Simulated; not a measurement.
# BeH2 (Ibam): Zr_Be, q = 0

Aim: the structure, spin and electronic states of Zr_Be in BeH2 (Ibam) with charge 0. The model is a cell of 72 host atoms with 1 Be taken out and 1 Zr put in.

Main program and level: unnamed code; plane-wave PAW DFT, PBEsol; relaxation and single points of a defect supercell.

### 1. Starting point

The cell holds 72 atoms: 23 Be, 1 Zr and 48 H. Its edges and angles: a = 11.555 Å, b = 8.530 Å, c = 9.625 Å, α = 78.8°, β = 46.4°, γ = 54.8°. It derives from BeH2 (space group Ibam). Nearest the centre at fractional (0.125, 0.625, 0.875): Zr5 at 0.00 Å, H37 at 1.44 Å, H65 at 1.44 Å, H33 at 1.44 Å, H28 at 1.44 Å, Be10 at 2.44 Å, Be21 at 2.44 Å, Be20 at 2.44 Å.

Screening for the image-charge correction: ε∞ = (3.63, 3.74, 3.59), ε0 = (4.37, 5.16, 5.26), computed on the host (DFPT, PBEsol).

The cell's shortest repeat is 8.0 Å.

### 2. Relaxation, PBEsol

Random displacements of about 0.08 Å break the site symmetry at the start, so that the relaxation can reach a distorted minimum if there is one. Forces are taken at the zone centre alone.

The input, q0.relax/input.yaml:

```yaml
crystal:
  lattice:
    - [0.0, 8.75735956, 7.53777216]
    - [3.99332615, 0.0, 7.53777216]
    - [3.99332615, 8.75735956, 0.0]
  atoms:
    - { symbol: Be, position: [0.125, 0.625, 0.375] }
    - { symbol: Be, position: [0.375, 0.875, 0.625] }
    - { symbol: Be, position: [0.625, 0.125, 0.875] }
    - { symbol: Be, position: [0.875, 0.375, 0.125] }
    - { symbol: Zr, position: [0.125, 0.625, 0.875] }
    - { symbol: Be, position: [0.375, 0.875, 0.125] }
    - { symbol: Be, position: [0.625, 0.125, 0.375] }
    - { symbol: Be, position: [0.875, 0.375, 0.625] }
    - { symbol: Be, position: [0.02468412, 0.47531588, 0.64340938] }
    - { symbol: Be, position: [0.27468412, 0.72531588, 0.89340938] }
    - { symbol: Be, position: [0.52468412, 0.97531588, 0.14340938] }
    - { symbol: Be, position: [0.77468412, 0.22531588, 0.39340938] }
    - { symbol: Be, position: [0.14340938, 0.35659062, 0.02468412] }
    - { symbol: Be, position: [0.39340938, 0.60659062, 0.27468412] }
    - { symbol: Be, position: [0.64340938, 0.85659062, 0.52468412] }
    - { symbol: Be, position: [0.89340938, 0.10659062, 0.77468412] }
    - { symbol: Be, position: [0.10659062, 0.89340938, 0.22531588] }
    - { symbol: Be, position: [0.35659062, 0.14340938, 0.47531588] }
    - { symbol: Be, position: [0.60659062, 0.39340938, 0.72531588] }
    - { symbol: Be, position: [0.85659062, 0.64340938, 0.97531588] }
    - { symbol: Be, position: [0.22531588, 0.77468412, 0.60659062] }
    - { symbol: Be, position: [0.47531588, 0.02468412, 0.85659062] }
    - { symbol: Be, position: [0.72531588, 0.27468412, 0.10659062] }
    - { symbol: Be, position: [0.97531588, 0.52468412, 0.35659062] }
    - { symbol: H, position: [0.16190418, 0.99209117, 0.24854513] }
    - { symbol: H, position: [0.41190418, 0.24209117, 0.49854513] }
    - { symbol: H, position: [0.66190418, 0.49209117, 0.74854513] }
    - { symbol: H, position: [0.91190418, 0.74209117, 0.99854513] }
    - { symbol: H, position: [0.00790883, 0.83809582, 0.40254049] }
    - { symbol: H, position: [0.25790883, 0.08809582, 0.65254049] }
    - { symbol: H, position: [0.50790883, 0.33809582, 0.90254049] }
    - { symbol: H, position: [0.75790883, 0.58809582, 0.15254049] }
    - { symbol: H, position: [0.24854513, 0.59745951, 0.66190418] }
    - { symbol: H, position: [0.49854513, 0.84745951, 0.91190418] }
    - { symbol: H, position: [0.74854513, 0.09745951, 0.16190418] }
    - { symbol: H, position: [0.99854513, 0.34745951, 0.41190418] }
    - { symbol: H, position: [0.09745951, 0.74854513, 0.99209117] }
    - { symbol: H, position: [0.34745951, 0.99854513, 0.24209117] }
    - { symbol: H, position: [0.59745951, 0.24854513, 0.49209117] }
    - { symbol: H, position: [0.84745951, 0.49854513, 0.74209117] }
    - { symbol: H, position: [0.21958051, 0.78041949, 0.46069034] }
    - { symbol: H, position: [0.46958051, 0.03041949, 0.71069034] }
    - { symbol: H, position: [0.71958051, 0.28041949, 0.96069034] }
    - { symbol: H, position: [0.96958051, 0.53041949, 0.21069034] }
    - { symbol: H, position: [0.21069034, 0.28930966, 0.46958051] }
    - { symbol: H, position: [0.46069034, 0.53930966, 0.71958051] }
    - { symbol: H, position: [0.71069034, 0.78930966, 0.96958051] }
    - { symbol: H, position: [0.96069034, 0.03930966, 0.21958051] }
    - { symbol: H, position: [0.03041949, 0.46958051, 0.78930966] }
    - { symbol: H, position: [0.28041949, 0.71958051, 0.03930966] }
    - { symbol: H, position: [0.53041949, 0.96958051, 0.28930966] }
    - { symbol: H, position: [0.78041949, 0.21958051, 0.53930966] }
    - { symbol: H, position: [0.03930966, 0.96069034, 0.78041949] }
    - { symbol: H, position: [0.28930966, 0.21069034, 0.03041949] }
    - { symbol: H, position: [0.53930966, 0.46069034, 0.28041949] }
    - { symbol: H, position: [0.78930966, 0.71069034, 0.53041949] }
    - { symbol: H, position: [0.15254049, 0.50145487, 0.25790883] }
    - { symbol: H, position: [0.40254049, 0.75145487, 0.50790883] }
    - { symbol: H, position: [0.65254049, 0.00145487, 0.75790883] }
    - { symbol: H, position: [0.90254049, 0.25145487, 0.00790883] }
    - { symbol: H, position: [0.00145487, 0.65254049, 0.58809582] }
    - { symbol: H, position: [0.25145487, 0.90254049, 0.83809582] }
    - { symbol: H, position: [0.50145487, 0.15254049, 0.08809582] }
    - { symbol: H, position: [0.75145487, 0.40254049, 0.33809582] }
    - { symbol: H, position: [0.24209117, 0.41190418, 0.84745951] }
    - { symbol: H, position: [0.49209117, 0.66190418, 0.09745951] }
    - { symbol: H, position: [0.74209117, 0.91190418, 0.34745951] }
    - { symbol: H, position: [0.99209117, 0.16190418, 0.59745951] }
    - { symbol: H, position: [0.08809582, 0.25790883, 0.00145487] }
    - { symbol: H, position: [0.33809582, 0.50790883, 0.25145487] }
    - { symbol: H, position: [0.58809582, 0.75790883, 0.50145487] }
    - { symbol: H, position: [0.83809582, 0.00790883, 0.75145487] }
  host:
    repeats: [1, 1, 1]
    atoms:
      - { symbol: Be, position: [0.125, 0.625, 0.375] }
      - { symbol: Be, position: [0.375, 0.875, 0.625] }
      # ... 70 more atoms of the perfect host
basis:
  ecutwfc: 420
  xc_grid: 2
hamiltonian:
  xc: pbesol
kpoints:
  mp_grid: { grid: [1, 1, 1] }
scf:
  occupations: { method: fixed }
  max_iter: 80
output:
  forces: true
  charged_corrections:
    epsilon: [3.63, 3.74, 3.59]
    static_epsilon: [4.37, 5.16, 5.26]
    defect_position: [0.125, 0.625, 0.875]
relax:
  f_tol: 0.02
  max_steps: 80
  random_displacement: { amplitude: 0.08, seed: 4188 }
checkpoint:
  write: "../q0.relax.run"
  compress: false
  write_wavefunctions: true
  write_every: 100000
```

Launch:

```
$ dft run input.yaml --threads 2 --pin off --max-ram 3768MiB --backend cpu --events-out ev --progress --plain --runs-dir out
```

Numbers of over 12 decimals in the logs are rounded to 6 here.

What it wrote:

```text
[... repeated set-up lines and file paths are left out, and long positions are rounded to six places ...]
Engine: dft, aarch64-unknown-linux-gnu
Pseudopotentials: kind: paw
Pseudopotential: Be, paw, valence charge 2, recommended cutoff 420 eV (normal), Be.paw
Pseudopotential: Zr, paw, valence charge 12, recommended cutoff 420 eV (normal), Zr.paw
Pseudopotential: H, paw, valence charge 1, recommended cutoff 420 eV (normal), H.paw
Functional definition: PBEsol
  exchange = pbesol_x
  correlation = pbesol_c
Crystal: 72 atoms, lattice volume = 527.207 Å³
Basis set: ecut = 420 eV, 10305 PW (Γ), exchange–correlation on 160×120×144 points (8 copies of the dense FFT grid, shifted against one another)
Bands: 125, of which v1, the nominal top of the filled ones, is band 53 counted from 1 (52 counted from 0)
Symmetry: 1 space group operations
k-points: 1
Non-local potential: Be, projectors of the file, l = 0: 2, l = 1: 2, l = 2: 1
Non-local potential: Zr, projectors of the file, l = 0: 3, l = 1: 2, l = 2: 2, l = 3: 2
Non-local potential: H, projectors of the file, l = 0: 2, l = 1: 1
PAW form: soft (Blöchl's): semilocal exchange-correlation on the pseudo side does not see the compensation charge
PAW frozen core: Be, regenerated for the run's functional, and the local potential with it (the file was generated under x = pbe(κ = 0.804, μ = 0.219515), c = pbe(β = 0.066725))
PAW frozen core: Zr, regenerated for the run's functional, and the local potential with it (the file was generated under x = pbe(κ = 0.804, μ = 0.219515), c = pbe(β = 0.066725))
PAW one-centre angular grid: Be, 110 points (default); XC on 64 Gauss nodes
PAW one-centre angular grid: Zr, 590 points (default); XC on 64 Gauss nodes
PAW one-centre angular grid: H, 110 points (default); XC on 64 Gauss nodes
Initial density: superposition of atomic densities (neutral atoms: chi_scale 0, normalization atom), corrected by the library's trained network
Initial wavefunctions: pseudopotential atomic-orbital guess
Functional: x = pbesol(κ = 0.804, μ = 0.123457), c = pbesol(β = 0.046)
SCF iter   1: F=—  HF=-6948.404957 eV  |F-HF|=—  |Δ(HF+E_count)|=         —  Δρ=1.62e-2  dr2=1.42e0  ethr=1.77e-3  ⟨swp⟩=5.0  Hψ=483  notcnv=0  defer=70
preconditioner: auto → Resta (q_TF=auto, 2.088 Å⁻¹)  ε∞=2.8  [insulator: Δε(μ)=0.447 eV  Ē_g=11.983 eV  n_scr=78 (ndim 8)  ℏωp=16.0 eV  f_vac=0.000  ε∞_Penn≈2.8]
SCF iter   2: F=—  HF=-6948.056753 eV  |F-HF|=—  |Δ(HF+E_count)|=   3.48e-1  Δρ=7.06e-3  dr2=2.10e-1  ethr=1.34e-3  ⟨swp⟩=2.0  Hψ=137  notcnv=0  defer=69
SCF iter   3: F=—  HF=-6948.022125 eV  |F-HF|=—  |Δ(HF+E_count)|=   3.46e-2  Δρ=4.18e-3  dr2=9.46e-2  ethr=1.98e-4  ⟨swp⟩=2.0  Hψ=187  notcnv=0  defer=70
SCF iter   4: F=—  HF=-6948.018508 eV  |F-HF|=—  |Δ(HF+E_count)|=   3.62e-3  Δρ=3.28e-3  dr2=5.32e-2  ethr=8.92e-5  ⟨swp⟩=3.0  Hψ=112  notcnv=0  defer=70
SCF iter   5: F=—  HF=-6948.013471 eV  |F-HF|=—  |Δ(HF+E_count)|=   5.04e-3  Δρ=7.09e-4  dr2=2.62e-3  ethr=5.02e-5  ⟨swp⟩=1.0  Hψ=58  notcnv=0  defer=70
SCF iter   6: F=—  HF=-6948.013898 eV  |F-HF|=—  |Δ(HF+E_count)|=   4.27e-4  Δρ=1.66e-4  dr2=1.52e-4  ethr=2.47e-6  ⟨swp⟩=2.0  Hψ=177  notcnv=0  defer=70
SCF iter   7: F=—  HF=-6948.013971 eV  |F-HF|=—  |Δ(HF+E_count)|=   7.32e-5  Δρ=5.48e-5  dr2=1.31e-5  ethr=1.43e-7  ⟨swp⟩=2.0  Hψ=98  notcnv=0  defer=70
SCF iter   8: F=-6948.013977 eV  HF=-6948.013977 eV  |F-HF|=3.96e-7  |Δ(HF+E_count)|=   5.87e-6  Δρ=1.67e-5  dr2=1.50e-6  ethr=9.43e-9  ⟨swp⟩=4.0  Hψ=288  notcnv=0
SCF 1 converged in 8 iterations: F = -6948.013977 eV  dr2 = 1.50e-6
  greatest PAW one-centre occupation: 0.998 electrons in one spin orbital (limit 2), on the Zr atom at site 4 (counted from 0), in its partial waves of l = 0
relax step   1: F+E_penalty+E_count = -6948.01397679 eV  Δ(F+E_penalty+E_count) = +0.000e0 eV  max|allowed force component| = 7.431e0 eV/Å  Δτ_max = 0.0000 Å  (8 SCF iters, dr2 threshold 1.00e-5 eV, accepted)
[... the SCF cycles and remarks between the steps are left out from here to the last step ...]
relax step   2: F+E_penalty+E_count = -6953.91226327 eV  Δ(F+E_penalty+E_count) = -5.898e0 eV  max|allowed force component| = 3.376e0 eV/Å  Δτ_max = 0.1949 Å  (6 SCF iters, dr2 threshold 1.00e-4 eV, accepted)
relax step   3: F+E_penalty+E_count = -6956.65984281 eV  Δ(F+E_penalty+E_count) = -2.748e0 eV  max|allowed force component| = 9.517e-1 eV/Å  Δτ_max = 0.1998 Å  (6 SCF iters, dr2 threshold 1.00e-4 eV, accepted)
relax step   4: F+E_penalty+E_count = -6957.50676939 eV  Δ(F+E_penalty+E_count) = -8.469e-1 eV  max|allowed force component| = 1.577e-1 eV/Å  Δτ_max = 0.1951 Å  (5 SCF iters, dr2 threshold 7.20e-5 eV, accepted)
relax step   5: F+E_penalty+E_count = -6957.66977062 eV  Δ(F+E_penalty+E_count) = -1.630e-1 eV  max|allowed force component| = 2.139e-1 eV/Å  Δτ_max = 0.2000 Å  (7 SCF iters, dr2 threshold 1.55e-6 eV, accepted)
relax step   6: F+E_penalty+E_count = -6957.71121954 eV  Δ(F+E_penalty+E_count) = -4.145e-2 eV  max|allowed force component| = 1.168e-1 eV/Å  Δτ_max = 0.0768 Å  (6 SCF iters, dr2 threshold 2.86e-6 eV, accepted)
relax step   7: F+E_penalty+E_count = -6957.75720691 eV  Δ(F+E_penalty+E_count) = -4.599e-2 eV  max|allowed force component| = 1.376e-1 eV/Å  Δτ_max = 0.2000 Å  (6 SCF iters, dr2 threshold 4.07e-6 eV, accepted)
relax step   8: F+E_penalty+E_count = -6957.79928681 eV  Δ(F+E_penalty+E_count) = -4.208e-2 eV  max|allowed force component| = 1.697e-1 eV/Å  Δτ_max = 0.1923 Å  (6 SCF iters, dr2 threshold 5.64e-6 eV, accepted)
relax step   9: F+E_penalty+E_count = -6957.81987450 eV  Δ(F+E_penalty+E_count) = -2.059e-2 eV  max|allowed force component| = 4.089e-1 eV/Å  Δτ_max = 0.0817 Å  (5 SCF iters, dr2 threshold 2.88e-5 eV, accepted)
relax step  10: F+E_penalty+E_count = -6957.83147065 eV  Δ(F+E_penalty+E_count) = -1.160e-2 eV  max|allowed force component| = 1.241e-1 eV/Å  Δτ_max = 0.0641 Å  (5 SCF iters, dr2 threshold 1.00e-4 eV, accepted)
relax step  11: F+E_penalty+E_count = -6957.83838015 eV  Δ(F+E_penalty+E_count) = -6.910e-3 eV  max|allowed force component| = 2.633e-2 eV/Å  Δτ_max = 0.0372 Å  (5 SCF iters, dr2 threshold 1.42e-6 eV, accepted)
relax step  12: F+E_penalty+E_count = -6957.83633025 eV  Δ(F+E_penalty+E_count) = +2.050e-3 eV  max|allowed force component| = 5.829e-2 eV/Å  Δτ_max = 0.0641 Å  (6 SCF iters, rejected (line search))
relax step  13: F+E_penalty+E_count = -6957.83944724 eV  Δ(F+E_penalty+E_count) = -1.067e-3 eV  max|allowed force component| = 3.323e-2 eV/Å  Δτ_max = 0.0169 Å  (6 SCF iters, accepted)
SCF iter   1: F=—  HF=-6957.840395 eV  |F-HF|=—  |Δ(HF+E_count)|=         —  Δρ=8.76e-4  dr2=2.48e-3  ethr=2.72e-5  ⟨swp⟩=5.0  Hψ=222  notcnv=0  defer=70
SCF iter   2: F=—  HF=-6957.839931 eV  |F-HF|=—  |Δ(HF+E_count)|=   4.64e-4  Δρ=4.46e-4  dr2=6.08e-4  ethr=2.34e-6  ⟨swp⟩=1.0  Hψ=133  notcnv=0  defer=70
SCF iter   3: F=—  HF=-6957.839776 eV  |F-HF|=—  |Δ(HF+E_count)|=   1.55e-4  Δρ=3.65e-5  dr2=1.19e-5  ethr=5.73e-7  ⟨swp⟩=2.0  Hψ=107  notcnv=0  defer=67
SCF iter   4: F=—  HF=-6957.839868 eV  |F-HF|=—  |Δ(HF+E_count)|=   9.23e-5  Δρ=1.38e-5  dr2=2.61e-6  ethr=1.12e-8  ⟨swp⟩=2.0  Hψ=111  notcnv=0  defer=67
SCF iter   5: F=-6957.839868 eV  HF=-6957.839868 eV  |F-HF|=4.11e-8  |Δ(HF+E_count)|=   4.26e-7  Δρ=4.41e-6  dr2=7.31e-8  ethr=9.43e-11  ⟨swp⟩=3.0  Hψ=315  notcnv=0
SCF 14 converged in 5 iterations: F = -6957.839868 eV  dr2 = 7.31e-8
relax step  14: F+E_penalty+E_count = -6957.83986776 eV  Δ(F+E_penalty+E_count) = -4.205e-4 eV  max|allowed force component| = 1.438e-2 eV/Å  Δτ_max = 0.0105 Å  (5 SCF iters, accepted)
NSCF: frozen V_eff on 1 k-points
the band table was solved once a step of the walk had ended and its energy, with any forces and stress, was formed, with the checks that follow a solve (815 applications of the Hamiltonian). They found nothing against the state; [...]
SCF converged after 5 iterations
Free energy (F): -6957.839868 eV
Harris-Foulkes:  -6957.839868 eV  (|F-HF|=4.11e-8)
Internal energy: -6957.839868 eV  (E = F + TS)
E sigma→0 (E₀):  -6957.839868 eV
Fermi energy:    2.718244 eV
--- Per-component energies (eV) ---
  E_band       = -505.571626
  E_kinetic    = 1457.164620
  E_local      = -2311.593510  (includes V_loc(G=0)·N_el)
  E_nonlocal   = 261.695497
  E_hartree    = 720.630340
  E_xc         = -1026.807178
  E_vxc        = -1209.490329  (∫ρ·V_xc dr)
  E_paw        = -4241.295915  (= ΣΔE_a)
  E_vpaw       = -144.546054  (= ΣTr[D̂ρ^β])
  E_aug_tail   = -0.061498  (compensation charges beyond the density's cutoff)
  E_ewald      = -1817.957165
  E_core_change = 0.384941  (= ΣΔE_core)
  E_smearing   = -0.000000  (= −TS)
  E_closure    = -0.000000  (closes the sum)
  Σ components = -6957.839868   (vs F -6957.839868, Δ=0.00e0)
--- Forces (eV/Å), atoms counted from 1 ---
  atom   1  Be    -0.00032294     0.00169292    -0.00114946
  atom   2  Be     0.00178945     0.00091983     0.00051018
  [... 2 atoms left out ...]
  atom   5  Zr     0.01438314     0.00071580     0.00435623
  [... 4 atoms left out ...]
  atom  10  Be    -0.00276202     0.00553684    -0.00129720
  [... 2 atoms left out ...]
  atom  13  Be    -0.00498355    -0.00427964    -0.00233341
  [... 6 atoms left out ...]
  atom  20  Be    -0.00260299    -0.00398038     0.00160472
  atom  21  Be    -0.00264577     0.00008061     0.00291735
  [... 6 atoms left out ...]
  atom  28  H     -0.00688495     0.00545193     0.00282968
  [... 4 atoms left out ...]
  atom  33  H     -0.00069558    -0.00211114    -0.00537733
  [... 3 atoms left out ...]
  atom  37  H     -0.00663238    -0.00687043    -0.00170650
  [... 15 atoms left out ...]
  atom  53  H      0.00191205     0.00196280    -0.00127645
  [... 11 atoms left out ...]
  atom  65  H     -0.00230007     0.00107174     0.00032237
  [... 7 atoms left out ...]
  max |Σ_I F_I| component: 3.01e-5 eV/Å
--- Band table (eV) ---
  k-point 0: bands = ["-46.0167", "-24.3956", "-24.2528", "-23.8889", [... 117 left out ...] "12.7518", "12.8504", "13.1404", "13.1630"]
--- Relaxed structure (14 steps of the walk, 13 accepted, 0 SCFs on fresh bases) ---
  F+E_penalty+E_count = -6957.83986776 eV   max|allowed force component| = 1.438e-2 eV/Å
  atoms:
    - { symbol: Be, position: [0.126926, 0.626637, 0.369039] }
    - { symbol: Be, position: [0.381705, 0.876974, 0.611526] }
    [... 2 atoms left out ...]
    - { symbol: Zr, position: [0.190801, 0.559381, 0.809561] }
    [... 4 atoms left out ...]
    - { symbol: Be, position: [0.256155, 0.755985, 0.894553] }
    [... 2 atoms left out ...]
    - { symbol: Be, position: [0.164758, 0.311113, 0.015444] }
    [... 6 atoms left out ...]
    - { symbol: Be, position: [0.843758, 0.644516, 1.005928] }
    - { symbol: Be, position: [0.259111, 0.765596, 0.561374] }
    [... 6 atoms left out ...]
    - { symbol: H, position: [0.892506, 0.748899, 1.033540] }
    [... 4 atoms left out ...]
    - { symbol: H, position: [0.267241, 0.587683, 0.562968] }
    [... 3 atoms left out ...]
    - { symbol: H, position: [0.075457, 0.783269, 0.999288] }
    [... 15 atoms left out ...]
    - { symbol: H, position: [0.057843, 0.907717, 0.765593] }
    [... 11 atoms left out ...]
    - { symbol: H, position: [0.332978, 0.312935, 0.837719] }
    [... 7 atoms left out ...]
```

The job ended after 37 s (2 threads of Arm Neoverse V2, shared host; peak memory 0.64 GiB; 70 s of CPU time).

The steps of the relaxation:

```
step  energy less that of the first step (eV)  largest force component (eV/Å)
   1                                   0.0000                          7.4306
   2                                  -5.8983                          3.3762
   3                                  -8.6459                          0.9517
   4                                  -9.4928                          0.1577
   5                                  -9.6558                          0.2139
   6                                  -9.6972                          0.1168
   7                                  -9.7432                          0.1376
   8                                  -9.7853                          0.1697
   9                                  -9.8059                          0.4089
  10                                  -9.8175                          0.1241
  11                                  -9.8244                          0.0263
  12                                  -9.8224                          0.0583
  13                                  -9.8255                          0.0332
  14                                  -9.8259                          0.0144
```

Relaxation step 12 was tried and not accepted.

The atoms that moved most (Å, from the sites as typed, ahead of the random displacement, the mean shift of all atoms taken out):

```
atom      dx      dy      dz  length
 H65  -0.431   0.708  -0.063   0.831
 H33  -0.431  -0.705   0.065   0.829
 Zr5  -0.520   0.001  -0.001   0.520
 H46   0.187  -0.016  -0.403   0.444
 H49   0.187   0.016   0.401   0.443
 H54  -0.054   0.155  -0.390   0.423
 H41  -0.053  -0.154   0.390   0.423
 H58  -0.030  -0.236   0.311   0.392
```

The largest force component ends at 0.0144 eV/Å, within the tolerance of 0.02 eV/Å. The energy fell by 9.83 eV, counted from the randomly displaced start.

Neighbours of Zr5 at the end:

```
atom  distance (Å)
 H65         1.898
 H33         1.898
 H37         1.955
 H28         1.955
 H46         2.168
 H49         2.170
 H39         2.503
 H26         2.503
 H44         2.547
 H53         2.552
```

[end of part 1 of 2]

[Logs are printed without paths, hosts, clocks, repeated set-up lines and the standing remarks that a program may print on its own settings, such as how far it seeks lower states.]

[Hosts, paths, dates, database ids (printed as entryN), source tags and the programs' standing remarks are cut or masked in the printed files.]

[A defect's name tells the site on which it was built; relaxed atoms can leave that site.]

[For some hosts the program warned that the k-mesh of the response run may be too coarse for force constants and the static dielectric constant; such warnings are not shown here.]
